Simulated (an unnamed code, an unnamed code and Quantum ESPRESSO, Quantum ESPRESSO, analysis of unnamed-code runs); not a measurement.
**Al2ZnS4 (Fd-3m), V_S hop (3.3 Å): one hop, two programs (q = +2) (unnamed code and Quantum ESPRESSO)**

Aim: the barrier of one jump in Al2ZnS4 (Fd-3m) (V_S hop (3.3 Å), charge +2) from two independent programs, on a cell of 56 host atoms with 1 S taken out. The second starts from the first's relaxed ends and band.

Main program and level: the unnamed code and Quantum ESPRESSO; two programs on one path.

## (1) Starting point

The cell holds 55 atoms: 16 Al, 8 Zn and 31 S. Its edges and angles: a = 9.974 Å, b = 9.974 Å, c = 9.974 Å, α = 90.0°, β = 90.0°, γ = 90.0°. It derives from Al2ZnS4 (space group Fd-3m). Nearest the centre at fractional (0.500, 0.616, 0.500): S55 at 1.55 Å, Al12 at 1.99 Å, Al6 at 1.99 Å, S32 at 2.76 Å, S50 at 2.77 Å, Al15 at 2.98 Å, S29 at 3.08 Å, S43 at 3.08 Å. The cell carries charge +2.

The cell's shortest repeat is 10.0 Å.

## (2) The band in the unnamed code

5 movable images are laid between the ends on a pair-potential path, which keeps atoms from colliding in the first guess. Each image feels the true force across the path and a spring force along it. The highest image is set to climb to the top of the path.

Method: plane-wave PAW DFT, PBEsol, at one point at (¼, ¼, ¼).

Input file qp2.neb/input.yaml:

```yaml
crystal:
  lattice:
    - [9.9740448, 0.0, 0.0]
    - [0.0, 9.9740448, 0.0]
    - [0.0, 0.0, 9.9740448]
  atoms:
    - { symbol: Al, position: [0.3770162, 0.34274245, 0.62301725] }
    - { symbol: Al, position: [0.37518584, 0.87866786, 0.12587276] }
    - { symbol: Al, position: [0.87458627, 0.37497481, 0.12539793] }
    - { symbol: Al, position: [0.87405683, 0.87845006, 0.62496618] }
    - { symbol: Al, position: [0.37520395, 0.12591591, 0.87863499] }
    - { symbol: Al, position: [0.3770169, 0.62303689, 0.34272143] }
    - { symbol: Al, position: [0.87457659, 0.12542798, 0.37495078] }
    - { symbol: Al, position: [0.87404097, 0.62499661, 0.87840374] }
    - { symbol: Al, position: [0.12153221, 0.12567122, 0.62478806] }
    - { symbol: Al, position: [0.12150534, 0.62481872, 0.12563561] }
    - { symbol: Al, position: [0.62503645, 0.12558322, 0.1255587] }
    - { symbol: Al, position: [0.65705609, 0.62310707, 0.62306969] }
    - { symbol: Al, position: [0.12430829, 0.37066911, 0.87571345] }
    - { symbol: Al, position: [0.12432219, 0.87577304, 0.37063178] }
    - { symbol: Al, position: [0.62487256, 0.37507051, 0.3750164] }
    - { symbol: Al, position: [0.62946176, 0.8760693, 0.87602343] }
    - { symbol: Zn, position: [0.24798916, 0.25265256, 0.25262192] }
    - { symbol: Zn, position: [0.21230385, 0.78907298, 0.78902914] }
    - { symbol: Zn, position: [0.74895839, 0.25243148, 0.75276032] }
    - { symbol: Zn, position: [0.74896494, 0.75281185, 0.25238125] }
    - { symbol: Zn, position: [-0.00251231, 0.00147438, 0.00144096] }
    - { symbol: Zn, position: [0.00609555, 0.49374147, 0.49370803] }
    - { symbol: Zn, position: [0.50524649, -0.00716854, 0.49391683] }
    - { symbol: Zn, position: [0.50523476, 0.49394858, -0.00718442] }
    - { symbol: S, position: [0.38349539, 0.11934559, 0.11930337] }
    - { symbol: S, position: [0.88082531, 0.1188707, 0.61634761] }
    - { symbol: S, position: [0.88080995, 0.61638521, 0.11883002] }
    - { symbol: S, position: [0.36563762, 0.36666534, 0.85974054] }
    - { symbol: S, position: [0.36564319, 0.85977711, 0.36663439] }
    - { symbol: S, position: [0.86461337, 0.36615488, 0.366121] }
    - { symbol: S, position: [0.86747036, 0.86544455, 0.86541541] }
    - { symbol: S, position: [0.38246553, 0.39042007, 0.39039552] }
    - { symbol: S, position: [0.38681469, 0.88722963, 0.88719477] }
    - { symbol: S, position: [0.88441179, 0.38533615, 0.8843398] }
    - { symbol: S, position: [0.88440888, 0.88438054, 0.38529714] }
    - { symbol: S, position: [0.3658909, 0.11663882, 0.63384977] }
    - { symbol: S, position: [0.36589408, 0.63387171, 0.1166336] }
    - { symbol: S, position: [0.86561745, 0.13479384, 0.13476852] }
    - { symbol: S, position: [0.88332159, 0.63417911, 0.63414883] }
    - { symbol: S, position: [0.14017806, 0.36697781, 0.63440455] }
    - { symbol: S, position: [0.13436168, 0.86571588, 0.13247173] }
    - { symbol: S, position: [0.63348677, 0.36693229, 0.13521621] }
    - { symbol: S, position: [0.6330873, 0.86017405, 0.6345945] }
    - { symbol: S, position: [0.13437366, 0.1324929, 0.86567983] }
    - { symbol: S, position: [0.14018378, 0.634444, 0.36694201] }
    - { symbol: S, position: [0.63348894, 0.13525339, 0.36688674] }
    - { symbol: S, position: [0.63308077, 0.63462157, 0.86013699] }
    - { symbol: S, position: [0.11595729, 0.38472956, 0.11573529] }
    - { symbol: S, position: [0.1132402, 0.88607398, 0.61400201] }
    - { symbol: S, position: [0.61027597, 0.38962838, 0.61769827] }
    - { symbol: S, position: [0.61521561, 0.88409713, 0.11609075] }
    - { symbol: S, position: [0.11595042, 0.11578212, 0.38470709] }
    - { symbol: S, position: [0.113233, 0.61403075, 0.88604068] }
    - { symbol: S, position: [0.61521812, 0.11613446, 0.88406637] }
    - { symbol: S, position: [0.61027548, 0.61774796, 0.38960757] }
total_charge: 2
basis:
  ecutwfc: 420
  xc_grid: 2
hamiltonian:
  xc: pbesol
kpoints:
  mp_grid: { grid: [1, 1, 1], shift: [0.25, 0.25, 0.25] }
scf:
  occupations: { method: fixed }
  max_iter: 120
output:
  forces: true
neb:
  images: 5
  f_tol: 0.04
  climbing: true
  initial_path: idpp
  max_iterations: 45
  order_check: true
  final_atoms:
    - { symbol: Al, position: [0.37415622, 0.37531667, 0.62582503] }
    - { symbol: Al, position: [0.36983664, 0.87578378, 0.12525834] }
[... 3 atom lines left out ...]
    - { symbol: Al, position: [0.34191943, 0.6230971, 0.3780832] }
[... 5 atom lines left out ...]
    - { symbol: Al, position: [0.62203907, 0.62313287, 0.65784911] }
[... 2 atom lines left out ...]
    - { symbol: Al, position: [0.62211854, 0.34280013, 0.37790137] }
[... 4 atom lines left out ...]
    - { symbol: Zn, position: [0.7880289, 0.78866232, 0.213337] }
[... 2 atom lines left out ...]
    - { symbol: Zn, position: [0.49306132, -0.00697698, 0.50614536] }
[... 5 atom lines left out ...]
    - { symbol: S, position: [0.36580477, 0.85983863, 0.3665351] }
[... 2 atom lines left out ...]
    - { symbol: S, position: [0.38954269, 0.39045191, 0.38335006] }
[... 10 atom lines left out ...]
    - { symbol: S, position: [0.63365518, 0.86022752, 0.6339784] }
[... 1 atom line left out ...]
    - { symbol: S, position: [0.11587434, 0.63391146, 0.36684612] }
[... 4 atom lines left out ...]
    - { symbol: S, position: [0.61686928, 0.3896012, 0.61115027] }
[... 4 atom lines left out ...]
    - { symbol: S, position: [0.38853382, 0.61798736, 0.61134075] }
```

Launch:

```
> dft run input.yaml --threads 16 --pin off --max-ram 26378MiB --backend cpu --events-out ev --progress --plain --runs-dir out
```

Numbers of over 12 decimals in the logs are rounded to 6 here.

Log:

```text
[... repeated set-up lines and file paths are left out, and long positions are rounded to six places ...]
Warning: neb: disabling space-group detection — the band's intermediate images generally break the endpoint symmetry, so the full k-mesh is solved, and no spatial operation symmetrises the density, except that a semilocal band can use its path's symmetry [...]
Engine: dft, aarch64-unknown-linux-gnu
Pseudopotentials: kind: paw
Pseudopotential: Al, paw, valence charge 3, recommended cutoff 420 eV (normal), Al.paw
Pseudopotential: Zn, paw, valence charge 12, recommended cutoff 420 eV (normal), Zn.paw
Pseudopotential: S, paw, valence charge 6, recommended cutoff 420 eV (normal), S.paw
Functional definition: PBEsol
  exchange = pbesol_x
  correlation = pbesol_c
parallel-image band execution: 5 concurrent image workers
NEB image 0
Crystal: 55 atoms, lattice volume = 992.234 Å³
Basis set: ecut = 420 eV, 19381 PW (Γ), exchange–correlation on 144×144×144 points (8 copies of the dense FFT grid, shifted against one another)
Bands: 219, of which v1, the nominal top of the filled ones, is band 164 counted from 1 (163 counted from 0)
Symmetry: 1 space group operations
k-points: 1
Non-local potential: Al, projectors of the file, l = 0: 2, l = 1: 2, l = 2: 1
Non-local potential: Zn, projectors of the file, l = 0: 2, l = 1: 2, l = 2: 3, l = 3: 1
Non-local potential: S, projectors of the file, l = 0: 2, l = 1: 2, l = 2: 2
PAW form: soft (Blöchl's): semilocal exchange-correlation on the pseudo side does not see the compensation charge
[...]
- { symbol: Al, position: [0.369166, 0.880366, 0.123443] }
    - { symbol: Al, position: [0.872884, 0.372078, 0.126900] }
    - { symbol: Al, position: [0.876927, 0.879932, 0.631285] }
    - { symbol: Al, position: [0.377386, 0.128791, 0.871765] }
    - { symbol: Al, position: [0.345311, 0.620780, 0.346193] }
    - { symbol: Al, position: [0.870882, 0.128794, 0.378267] }
    - { symbol: Al, position: [0.877361, 0.624410, 0.878242] }
[...]
- { symbol: Al, position: [0.126019, 0.372078, 0.873764] }
    - { symbol: Al, position: [0.122562, 0.880366, 0.370049] }
    - { symbol: Al, position: [0.610268, 0.362019, 0.389093] }
    - { symbol: Al, position: [0.630402, 0.879933, 0.877809] }
    - { symbol: Zn, position: [0.241872, 0.241164, 0.242750] }
    - { symbol: Zn, position: [0.219947, 0.783584, 0.781703] }
    - { symbol: Zn, position: [0.757380, 0.240971, 0.758265] }
    - { symbol: Zn, position: [0.780817, 0.783585, 0.220825] }
    - { symbol: Zn, position: [-0.000847, 0.006578, 3.9698267409631295e-5] }
    - { symbol: Zn, position: [-0.000877, 0.488212, 0.499920] }
    - { symbol: Zn, position: [0.499319, -0.013497, 0.500196] }
    - { symbol: Zn, position: [0.499047, 0.488211, 1.308703133981952e-5] }
    - { symbol: S, position: [0.382213, 0.118003, 0.111099] }
    - { symbol: S, position: [0.888975, 0.117240, 0.618007] }
    - { symbol: S, position: [0.882860, 0.614247, 0.116287] }
    - { symbol: S, position: [0.367254, 0.370771, 0.854680] }
    - { symbol: S, position: [0.359526, 0.865361, 0.360406] }
    - { symbol: S, position: [0.853790, 0.370769, 0.368126] }
    - { symbol: S, position: [0.869250, 0.865548, 0.870134] }
    - { symbol: S, position: [0.371916, 0.373878, 0.372798] }
[...]
- { symbol: S, position: [0.110221, 0.118006, 0.383091] }
    - { symbol: S, position: [0.115407, 0.614246, 0.883743] }
    - { symbol: S, position: [0.617120, 0.117239, 0.889861] }
    - { symbol: S, position: [0.499527, 0.592212, 0.500409] }
[key lines of the parts left out:]
SCF converged after 6 iterations
Free energy (F): -62141.289701 eV
Fermi energy:    6.306831 eV
```

Wall time 8.2 min (16 threads of Arm Neoverse N1, shared host); peak memory 6.1 GiB.

The band met its tolerance of 0.04 eV/Å after 15 iterations, with image 3 on top (the start counts as 0). S55, which moves farthest between the ends, has 1 Zn at 2.37 Å and 3 Al at 2.37 to 2.43 Å nearest at the start and 2 Al at 2.19 Å at the top.

## (3) The band in Quantum ESPRESSO

5 movable images are laid between the ends on the band that the unnamed code converged, shifted to this program's ends. Each image feels the true force across the path and a spring force along it. The highest image is set to climb to the top of the path.

Method: Quantum ESPRESSO plane-wave DFT, PBEsol, GBRV 1.5 PBEsol potentials, at one point at (¼, ¼, ¼).

Input file neb.in:

```
BEGIN
BEGIN_PATH_INPUT
&PATH
  restart_mode = 'from_scratch'
  string_method = 'neb'
  nstep_path = 45
  ds = 1.5
  opt_scheme = 'broyden'
  num_of_images = 7
  k_max = 0.3
  k_min = 0.2
  CI_scheme = 'auto'
  path_thr = 0.05
/
END_PATH_INPUT
BEGIN_ENGINE_INPUT
&CONTROL
  prefix = 'pwscf'
  outdir = './tmp'
  pseudo_dir = './pseudo'
  disk_io = 'low'
/
&SYSTEM
  ibrav = 0
  nat = 55
  ntyp = 3
  ecutwfc = 40
  ecutrho = 324
  nbnd = 200
  occupations = 'fixed'
  tot_charge = 2
  nosym = .true.
/
&ELECTRONS
  conv_thr = 6d-08
  electron_maxstep = 100
  mixing_beta = 0.5
/
ATOMIC_SPECIES
Al    26.9815 al_pbesol_v1.uspp.F.UPF
Zn    65.3800 zn_pbesol_v1.uspp.F.UPF
S     32.0600 s_pbesol_v1.4.uspp.F.UPF
CELL_PARAMETERS angstrom
   9.9740448050    0.0000000000    0.0000000000
   0.0000000000    9.9740448050    0.0000000000
   0.0000000000    0.0000000000    9.9740448050
BEGIN_POSITIONS
FIRST_IMAGE
ATOMIC_POSITIONS crystal
Al     0.3770161998    0.3427424498    0.6230172497
Al     0.3751858398    0.8786678596    0.1258727599
Al     0.8745862696    0.3749748098    0.1253979299
Al     0.8740568296    0.8784500596    0.6249661797
Al     0.3752039498    0.1259159099    0.8786349896
Al     0.3770168998    0.6230368897    0.3427214298
Al     0.8745765896    0.1254279799    0.3749507798
Al     0.8740409696    0.6249966097    0.8784037396
Al     0.1215322099    0.1256712199    0.6247880597
Al     0.1215053399    0.6248187197    0.1256356099
Al     0.6250364497    0.1255832199    0.1255586999
Al     0.6570560897    0.6231070697    0.6230696897
Al     0.1243082899    0.3706691098    0.8757134496
Al     0.1243221899    0.8757730396    0.3706317798
Al     0.6248725597    0.3750705098    0.3750163998
Al     0.6294617597    0.8760692996    0.8760234296
Zn     0.2479891599    0.2526525599    0.2526219199
Zn     0.2123038499    0.7890729796    0.7890291396
Zn     0.7489583896    0.2524314799    0.7527603196
Zn     0.7489649396    0.7528118496    0.2523812499
Zn    -0.0025123100    0.0014743800    0.0014409600
Zn     0.0060955500    0.4937414698    0.4937080298
Zn     0.5052464897   -0.0071685400    0.4939168298
Zn     0.5052347597    0.4939485798   -0.0071844200
S      0.3834953898    0.1193455899    0.1193033699
S      0.8808253096    0.1188706999    0.6163476097
S      0.8808099496    0.6163852097    0.1188300199
S      0.3656376198    0.3666653398    0.8597405396
S      0.3656431898    0.8597771096    0.3666343898
S      0.8646133696    0.3661548798    0.3661209998
S      0.8674703596    0.8654445496    0.8654154096
S      0.3824655298    0.3904200698    0.3903955198
S      0.3868146898    0.8872296296    0.8871947696
S      0.8844117896    0.3853361498    0.8843397996
S      0.8844088796    0.8843805396    0.3852971398
S      0.3658908998    0.1166388199    0.6338497697
S      0.3658940798    0.6338717097    0.1166335999
S      0.8656174496    0.1347938399    0.1347685199
S      0.8833215896    0.6341791097    0.6341488297
S      0.1401780599    0.3669778098    0.6344045497
S      0.1343616799    0.8657158796    0.1324717299
S      0.6334867697    0.3669322898    0.1352162099
S      0.6330872997    0.8601740496    0.6345944997
S      0.1343736599    0.1324928999    0.8656798296
S      0.1401837799    0.6344439997    0.3669420098
S      0.6334889397    0.1352533899    0.3668867398
S      0.6330807697    0.6346215697    0.8601369896
S      0.1159572899    0.3847295598    0.1157352899
S      0.1132401999    0.8860739796    0.6140020097
S      0.6102759697    0.3896283798    0.6176982697
S      0.6152156097    0.8840971296    0.1160907499
S      0.1159504199    0.1157821199    0.3847070898
S      0.1132329999    0.6140307497    0.8860406796
S      0.6152181197    0.1161344599    0.8840663696
S      0.6102754797    0.6177479597    0.3896075698
INTERMEDIATE_IMAGE
ATOMIC_POSITIONS crystal
Al     0.3811770978    0.3446304674    0.6188497327
Al     0.3720183612    0.8785398109    0.1244285575
[... 53 atom lines left out ...]
INTERMEDIATE_IMAGE
ATOMIC_POSITIONS crystal
Al     0.3848246580    0.3509334582    0.6148858211
Al     0.3702147399    0.8794437288    0.1238364618
[... 53 atom lines left out ...]
INTERMEDIATE_IMAGE
ATOMIC_POSITIONS crystal
Al     0.3882104951    0.3620189504    0.6111499306
Al     0.3691664435    0.8803661066    0.1234426928
[... 53 atom lines left out ...]
INTERMEDIATE_IMAGE
ATOMIC_POSITIONS crystal
Al     0.3867232140    0.3714082946    0.6126612723
Al     0.3685142104    0.8802212449    0.1237771494
[... 53 atom lines left out ...]
INTERMEDIATE_IMAGE
ATOMIC_POSITIONS crystal
Al     0.3819893820    0.3765500394    0.6175398517
Al     0.3682002025    0.8787563428    0.1239402661
[... 53 atom lines left out ...]
LAST_IMAGE
ATOMIC_POSITIONS crystal
Al     0.3741562198    0.3753166698    0.6258250319
Al     0.3698366398    0.8757837796    0.1252583421
[... 3 atom lines left out ...]
Al     0.3419194298    0.6230970997    0.3780832020
[... 5 atom lines left out ...]
Al     0.6220390697    0.6231328697    0.6578491119
[... 2 atom lines left out ...]
Al     0.6221185397    0.3428001298    0.3779013720
[... 4 atom lines left out ...]
Zn     0.7880288996    0.7886623196    0.2133370021
[... 2 atom lines left out ...]
Zn     0.4930613198   -0.0069769800    0.5061453619
[... 5 atom lines left out ...]
S      0.3658047698    0.8598386296    0.3665351020
[... 2 atom lines left out ...]
S      0.3895426898    0.3904519098    0.3833500620
[... 10 atom lines left out ...]
S      0.6336551797    0.8602275196    0.6339784019
[... 1 atom line left out ...]
S      0.1158743399    0.6339114597    0.3668461220
[... 4 atom lines left out ...]
S      0.6168692797    0.3896011998    0.6111502719
[... 4 atom lines left out ...]
S      0.3885338198    0.6179873597    0.6113407519
END_POSITIONS
K_POINTS crystal
1
0.25 0.25 0.25 1.0
END_ENGINE_INPUT
END
```

Launch:

```
> OMP_NUM_THREADS=1 mpirun -n 16 neb.x -ni 4 -inp neb.in > neb.out
```

Log:

```text
[shortened: banners, details of potentials and solvers, and blank lines are left out]
     path-images division:  nimage    =       4
     initial path length           =  7.6052 bohr
     initial inter-image distance  =  1.2675 bohr
     string_method                 =    neb
     restart_mode                  =    from_scratch
     opt_scheme                    =    broyden
     num_of_images                 =    7
     nstep_path                    =    45
     CI_scheme                     =    auto
     first_last_opt                =    F
     use_freezing                  =    F
     ds                            =    1.5000 a.u.
     k_max                         =    0.3000 a.u.
     k_min                         =    0.2000 a.u.
     path_thr                      =    0.0500 eV / A
     ------------------------------ iteration   1 ------------------------------
     activation energy (->) =   2.122746 eV
     activation energy (<-) =   2.122612 eV
     image        energy (eV)        error (eV/A)        frozen
         1     -61853.8143524            0.013852            T
         2     -61853.2826037            0.777539            F
         3     -61852.2921166            0.915703            F
         4     -61851.6916068            0.035340            F
         5     -61852.2951878            0.917535            F
         6     -61853.2852652            0.775190            F
         7     -61853.8142184            0.019499            T
     climbing image =  4
     path length          =  7.605 bohr
[...]
------------------------------ iteration   4 ------------------------------
     activation energy (->) =   2.122184 eV
     activation energy (<-) =   2.122050 eV
     image        energy (eV)        error (eV/A)        frozen
         1     -61853.8143524            0.013852            T
         2     -61853.1160590            0.040232            F
         3     -61852.1383794            0.029511            F
         4     -61851.6921681            0.020443            F
         5     -61852.1406705            0.029860            F
         6     -61853.1189480            0.040906            F
         7     -61853.8142184            0.019499            T
     climbing image =  4
     path length          =  7.550 bohr
[...]
neb: convergence achieved in   4 iterations
   JOB DONE.
```

Hardware: 16 MPI ranks.

The band met its tolerance of 0.05 eV/Å after 4 iterations, with image 3 on top (the start counts as 0). S55, which moves farthest between the ends, has 1 Zn at 2.37 Å and 3 Al at 2.37 to 2.43 Å nearest at the start and 2 Al at 2.19 Å at the top.

## (4) Side by side

```csv
program,top over the start (eV),over the end (eV),hop length (Å),movable images,iterations,time
unnamed code,2.120,2.120,3.13,5,15,8.2 min
Quantum ESPRESSO,2.122,2.122,3.13,5,4,-
```

Path length (Å) and energy (eV from the start) of each image:

| image | unnamed code, length | unnamed code, energy | Quantum ESPRESSO, length | Quantum ESPRESSO, energy |
| --- | --- | --- | --- | --- |
| 0 | 0.00 | 0.000 | 0.00 | 0.000 |
| 1 | 0.67 | 0.531 | 0.79 | 0.698 |
| 2 | 1.34 | 1.519 | 1.43 | 1.676 |
| 3 | 2.01 | 2.120 | 2.00 | 2.122 |
| 4 | 2.68 | 1.518 | 2.56 | 1.674 |
| 5 | 3.35 | 0.529 | 3.21 | 0.695 |
| 6 | 4.02 | 0.000 | 4.00 | 0.000 |

## (5) Summary of results

```json
{
  "top over the start, the unnamed code": "2.120 eV",
  "top over the start, Quantum ESPRESSO": "2.122 eV",
  "difference": "0.002 eV"
}
```

What this shows: The tops lie 2.120 and 2.122 eV above the starts, the same within 5 meV. At the top the nearest neighbour of S55 is Al at 2.19 Å in the unnamed code and Al at 2.19 Å in Quantum ESPRESSO. No image-charge correction is applied. Both use the same single k-point, so agreement says nothing of the sampling error. The second band began on the first's path, so iterations don't compare, and both may miss the same lower path. Limits: one k-point off the zone centre stands for the whole zone.

[Logs are printed without paths, hosts, clocks, repeated set-up lines and the standing remarks that a program may print on its own settings, such as how far it seeks lower states.]

[Hosts, paths, dates, database ids (printed as entryN), source tags and the programs' standing remarks are cut or masked in the printed files.]

[This study's Quantum ESPRESSO runs used version 7.5.]
